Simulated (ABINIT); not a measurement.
# Quasiparticle gap of PbI2 (P-3m1) in ABINIT

Wanted: ground state, empty states, screening and self-energy for PbI2 (P-3m1).

Method: PBE and many-body steps on it, plane waves, in ABINIT 10.8.3.

### Step 1. The structure

The structure is trigonal, space group P-3m1 (No. 164). The conventional cell has a = 4.555 Å, b = 4.555 Å, c = 6.977 Å, α = 90.00°, β = 90.00°, γ = 120.00°. Nearest to Pb lie 6 I at 3.21 Å. Nearest to I lie 3 Pb at 3.21 Å. Farther neighbours and most contacts between anions are not listed.

Coordinates:

```cif
data_structure
_symmetry_space_group_name_H-M 'P-3m1'
_symmetry_Int_Tables_number 164
_cell_length_a 4.5550
_cell_length_b 4.5550
_cell_length_c 6.9770
_cell_angle_alpha 90.000
_cell_angle_beta 90.000
_cell_angle_gamma 120.000
_cell_volume 125.36
loop_
_atom_site_label
_atom_site_type_symbol
_atom_site_symmetry_multiplicity
_atom_site_Wyckoff_symbol
_atom_site_fract_x
_atom_site_fract_y
_atom_site_fract_z
_atom_site_occupancy
Pb1 Pb 1 a 0.00000 0.00000 0.00000 1
I1 I 2 d 0.33333 0.66667 0.26500 1
```

The cell and positions come from the Crystallography Open Database and are kept as given unless a step says otherwise. Spin-orbit coupling is left out unless a step names it.

### Step 2. Ground state

This step: ABINIT 10.8.3; DFT, PBE, plane waves, norm-conserving pseudopotentials.

The ground-state density comes first.

run.abi reads:

```
acell 3*1.0 Angstrom
rprim 
  4.554999999978 0.000000000005 0.000000000000
  -2.277499999993 3.944745714217 0.000000000000
  0.000000000000 0.000000000000 6.977000000000
ntypat 2
znucl 82 53
natom 3
typat 1 2 2
xred 
  0.000000000000 0.000000000000 0.000000000000
  0.333333333333 0.666666666667 0.265000000000
  0.666666666667 0.333333333333 0.735000000000
pp_dirpath "pseudos"
pseudos "Pb.upf, I.upf"
ecut 34
ngkpt 3 3 4
nshiftk 1
shiftk 0 0 0
kptopt 1
chksymbreak 0
nband 41
occopt 1
tolvrs 1e-08
nstep 60
prtwf 0
optforces 0
optstress 0
indata_prefix "in"
outdata_prefix "out"
tmpdata_prefix "tmp"
```

Launch:

```bash
> OMP_NUM_THREADS=1 mpirun -n 4 abinit run.abi > log
```

Numbers of over 12 decimals in the logs are rounded to 6 here.

The program printed:

```text
.Version 10.8.3 of ABINIT. v10.8.2 released Aug 2026.

 Symmetries : space group P-3 m 1 (#164); Bravais hP (primitive hexag.)
================================================================================
 Values of the parameters that define the memory need of the present run
     intxc =       0    ionmov =       0      iscf =       7    lmnmax =       8
     lnmax =       8     mgfft =      72  mpssoang =       4    mqgrid =    3461
     natom =       3  nloc_mem =       1    nspden =       1   nspinor =       1
    nsppol =       1      nsym =      12    n1xccc =    2501    ntypat =       2
    occopt =       1   xclevel =       2
-    mband =          41        mffmem =           1         mkmem =           3
       mpw =        8022          nfft =      165888          nkpt =          10
================================================================================
  Rough estimation (10% accuracy) of disk space for files :
================================================================================

--------------------------------------------------------------------------------
------------- Echo of variables that govern the present computation ------------
--------------------------------------------------------------------------------
 -outvars: echo values of preprocessed input variables --------
            acell      1.8897261259E+00  1.8897261259E+00  1.8897261259E+00 Bohr

      chksymbreak           0
             ecut      3.40000000E+01 Hartree
-          fftalg         312

              ixc     -101130
              kpt      0.00000000E+00  0.00000000E+00  0.00000000E+00
                       3.33333333E-01  0.00000000E+00  0.00000000E+00
                       3.33333333E-01  3.33333333E-01  0.00000000E+00
                       0.00000000E+00  0.00000000E+00  2.50000000E-01
                       3.33333333E-01  0.00000000E+00  2.50000000E-01
                      -3.33333333E-01  0.00000000E+00  2.50000000E-01
                       3.33333333E-01  3.33333333E-01  2.50000000E-01
                       0.00000000E+00  0.00000000E+00  5.00000000E-01
                       3.33333333E-01  0.00000000E+00  5.00000000E-01
                       3.33333333E-01  3.33333333E-01  5.00000000E-01
         kptrlatt        3    0    0      0    3    0      0    0    4
          kptrlen      2.58231075E+01
P           mkmem           3
            natom           3
            nband          41
            ngfft          48      48      72
             nkpt          10
            nstep          60
             nsym          12
           ntypat           2
              occ      2.000000  2.000000  2.000000  2.000000  2.000000  2.000000
                       2.000000  2.000000  2.000000  2.000000  2.000000  2.000000
                       2.000000  2.000000  2.000000  2.000000  2.000000  2.000000
                       2.000000  2.000000  2.000000  2.000000  2.000000  2.000000
                       2.000000  2.000000  2.000000  2.000000  2.000000  2.000000
                       2.000000  2.000000  2.000000  2.000000  2.000000  2.000000
                       0.000000  0.000000  0.000000  0.000000  0.000000
        optforces           0
        optstress           0
            prtwf           0
            rprim      4.5550000000E+00  5.0000000000E-12  0.0000000000E+00
                      -2.2775000000E+00  3.9447457142E+00  0.0000000000E+00
[...]
spgroup         164

           tolvrs      1.00000000E-08

             xred      0.0000000000E+00  0.0000000000E+00  0.0000000000E+00
[...]
znucl       82.00000   53.00000

================================================================================

 chkinp: Checking input parameters for consistency.

================================================================================
== DATASET  1 ==================================================================
-   mpi_nproc: 4, omp_nthreads: 1 (-1 if OMP is not activated)

--- !DatasetInfo
iteration_state: {dtset: 1, }
dimensions: {natom: 3, nkpt: 10, mband: 41, nsppol: 1, nspinor: 1, nspden: 1, mpw: 8022, }
cutoff_energies: {ecut:  34.0, pawecutdg:  -1.0, }
electrons: {nelect:   7.20000000E+01, charge:   0.00000000E+00, occopt:   1.00000000E+00, tsmear:   1.00000000E-02, }

 Real(R)+Recip(G) space primitive vectors, cartesian coordinates (Bohr,Bohr^-1):
 R(1)=  8.6077025  0.0000000  0.0000000  G(1)=  0.1161750  0.0670737  0.0000000
 R(2)= -4.3038513  7.4544890  0.0000000  G(2)=  0.0000000  0.1341474  0.0000000
 R(3)=  0.0000000  0.0000000 13.1846192  G(3)=  0.0000000  0.0000000  0.0758460
 Unit cell volume ucvol=  8.4600459E+02 bohr^3
 Angles (23,13,12)=  9.00000000E+01  9.00000000E+01  1.20000000E+02 degrees

 getcut: wavevector=  0.0000  0.0000  0.0000  ngfft=  48  48  72
         ecut(hartree)=     34.000   => boxcut(ratio)=   2.08046

--- Pseudopotential description ------------------------------------------------
- Pb Generated using ONCVPSP code by D. R. Hamann
- 82.00000  22.00000  220131                  znucl, zion, pspdat
12 -101130 3 -1 1692                          pspcod,pspxc,lmax,lloc,mmax
     nproj     2     2     2     1
  pspatm : epsatm=   27.21822286
         --- l  ekb(1:nproj) -->
[...]
3    9.337611
 pspatm: atomic psp has been read  and splines computed

- I Generated using ONCVPSP code by D. R. Hamann
- 53.00000  25.00000  220131                  znucl, zion, pspdat
12 -101130 3 -1 1188                          pspcod,pspxc,lmax,lloc,mmax
     nproj     2     2     2     2
  pspatm : epsatm=   25.72445091
         --- l  ekb(1:nproj) -->
[...]
pspatm: atomic psp has been read  and splines computed

   5.66403298E+03                                ecore*ucvol(ha*bohr**3)
--------------------------------------------------------------------------------

_setup2: Arith. and geom. avg. npw (full set) are    8005.694    8005.687

================================================================================

--- !BeginCycle
iteration_state: {dtset: 1, }
solver: {iscf: 7, nstep: 60, nline: 4, wfoptalg: 0, }
tolerances: {tolvrs: 1.00E-08, }

     iter   Etot(hartree)      deltaE(h)  residm     vres2
 ETOT  1  -833.17011746263    -8.332E+02 9.715E-01 4.782E+02
 ETOT  2  -834.89802061943    -1.728E+00 4.525E-03 2.300E+01
 ETOT  3  -834.90237222769    -4.352E-03 1.840E-03 3.465E+00
 ETOT  4  -834.90314390228    -7.717E-04 2.371E-04 5.054E-01
 ETOT  5  -834.90319980004    -5.590E-05 1.903E-04 4.996E-02
 ETOT  6  -834.90320131218    -1.512E-06 4.015E-05 8.864E-03
 ETOT  7  -834.90320160463    -2.925E-07 4.655E-05 1.536E-03
 ETOT  8  -834.90320167308    -6.844E-08 9.349E-06 1.570E-04
 ETOT  9  -834.90320168012    -7.044E-09 1.202E-05 1.379E-05
 ETOT 10  -834.90320168058    -4.607E-10 2.304E-06 1.395E-07
 ETOT 11  -834.90320168055     2.910E-11 3.107E-06 2.844E-09

 At SCF step   11       vres2   =  2.84E-09 < tolvrs=  1.00E-08 =>converged.

--- !ResultsGS
iteration_state: {dtset: 1, }
comment   : Summary of ground state results
lattice_vectors:
- [  8.6077025,   0.0000000,   0.0000000, ]
- [ -4.3038513,   7.4544890,   0.0000000, ]
- [  0.0000000,   0.0000000,  13.1846192, ]
lattice_lengths: [   8.60770,    8.60770,   13.18462, ]
lattice_angles: [ 90.000,  90.000, 120.000, ] # degrees, (23, 13, 12)
lattice_volume:   8.4600459E+02
convergence: {deltae:  2.910E-11, res2:  2.844E-09, residm:  3.107E-06, diffor:  0.000E+00, }
etotal    :  -8.34903202E+02
entropy   :   0.00000000E+00
fermie    :   1.45742009E-01
cartesian_stress_tensor: null
pressure_GPa: null
xred      :
- [  0.0000E+00,   0.0000E+00,   0.0000E+00, Pb]
- [  3.3333E-01,   6.6667E-01,   2.6500E-01,  I]
- [  6.6667E-01,   3.3333E-01,   7.3500E-01,  I]
cartesian_forces: null
force_length_stats: {min: null, max: null, mean: null, }

 Integrated electronic density in atomic spheres:
 ------------------------------------------------
 Atom  Sphere_radius  Integrated_density
[...]
2        2.00000         20.72757426
    3        2.00000         20.72757426
================================================================================

 ----iterations are completed or convergence reached----

 Mean square residual over all n,k,spin=   96.952E-10; max=  31.074E-07
 reduced coordinates (array xred) for    3 atoms
       0.000000000000      0.000000000000      0.000000000000
       0.333333333333      0.666666666667      0.265000000000
       0.666666666667      0.333333333333      0.735000000000
 rms dE/dt=  0.0000E+00; max dE/dt=  0.0000E+00; dE/dt below (all hartree)
    1       0.000000000000      0.000000000000      0.000000000000
    2       0.000000000000      0.000000000000      0.000000000000
    3       0.000000000000      0.000000000000      0.000000000000

 cartesian coordinates (angstrom) at end:
    1      0.000000     0.000000     0.000000
    2     -2.67e-12     2.629830     1.848905
    3      2.277500     1.314915     5.128095
 length scales=  1.889726125908  1.889726125908  1.889726125908 bohr
              =  1.000000000000  1.000000000000  1.000000000000 angstroms
 prteigrs : about to open file out_EIG
 Fermi (or HOMO) energy (hartree) =   0.14574   Average Vxc (hartree)=  -0.31566
 Eigenvalues (hartree) for nkpt=  10  k points:
 kpt#   1, nband= 41, wtk=  0.02778, kpt=  0.0000  0.0000  0.0000 (reduced coord)
  -6.29121   -6.29118   -4.96336   -4.33295   -4.33292   -4.33264   -4.33264   -4.33261
  -4.33261   -2.82076   -2.82052   -2.82052   -1.46207   -1.46197   -1.46197   -1.46084
  -1.46084   -1.46049   -1.46049   -1.45981   -1.45926   -1.45926   -0.44671   -0.44671
  -0.44633   -0.44594   -0.44594   -0.30387   -0.27665   -0.10757    0.10345    0.10829
   0.10829    0.11160    0.11160    0.11956    0.23685    0.26997    0.26997    0.38184
   0.42296
 prteigrs : prtvol=0 or 1, do not print more k-points.

--- !EnergyTerms
iteration_state     : {dtset: 1, }
comment             : Components of total free energy in Hartree
kinetic             :  2.68706956003785E+02
hartree             :  3.12403015620967E+02
xc                  : -1.13202460945238E+02
Ewald energy        : -3.64183929011416E+02
psp_core            :  6.69503811814990E+00
local_psp           : -9.46641846907078E+02
non_local_psp       :  1.32002544027884E+00
total_energy        : -8.34903201680552E+02
total_energy_eV     : -2.27188734989357E+04
band_energy         : -1.37958410183039E+02

== END DATASET(S) ==============================================================
================================================================================

 -outvars: echo values of variables after computation  --------
           etotal     -8.3490320168E+02
            nband          41
             nkpt          10
          spgroup         164
 [... the other variables as echoed above ...]

 Calculation completed.
```

Elapsed: 80 s, on 4 MPI ranks of Intel Xeon Platinum 8259CL at 2.50GHz (Skylake/Cascade Lake), shared host; peak memory 0.52 GiB.

This step gave:

| Item | Value |
| --- | --- |
| total energy | -22718.8735 eV |
| gap | 2.234 eV |
| k of the valence top | 0, 0, 0.5 |
| k of the conduction bottom | 0, 0, 0.5 |
| least direct gap | 2.234 eV |

The gap is direct, at (0.000, 0.000, 0.500).

(Part 1 of 3 ends here.)

[Paths, hosts, dates, memory and timing lines, banners, echoed tables and standing remarks are left out of the program output.]

[Logs are printed without paths, hosts, clocks, repeated set-up lines and the standing remarks that a program may print on its own settings, such as how far it seeks lower states.]

[Runs of the session that timed out or met a known fault of the program may be left out.]

[Hosts, paths, dates, database ids (printed as entryN), source tags and the programs' standing remarks are cut or masked in the printed files.]

[G0W0 gaps are taken among the corrected bands and points alone; a level outside them can change the order at an edge.]

[Where the unnamed code stands beside ABINIT at settings called matched, ABINIT's density can come from a denser mesh and the files from another edition; pairs whose starting gaps differed by over 0.03 eV were left out, so agreement reads better than it is.]
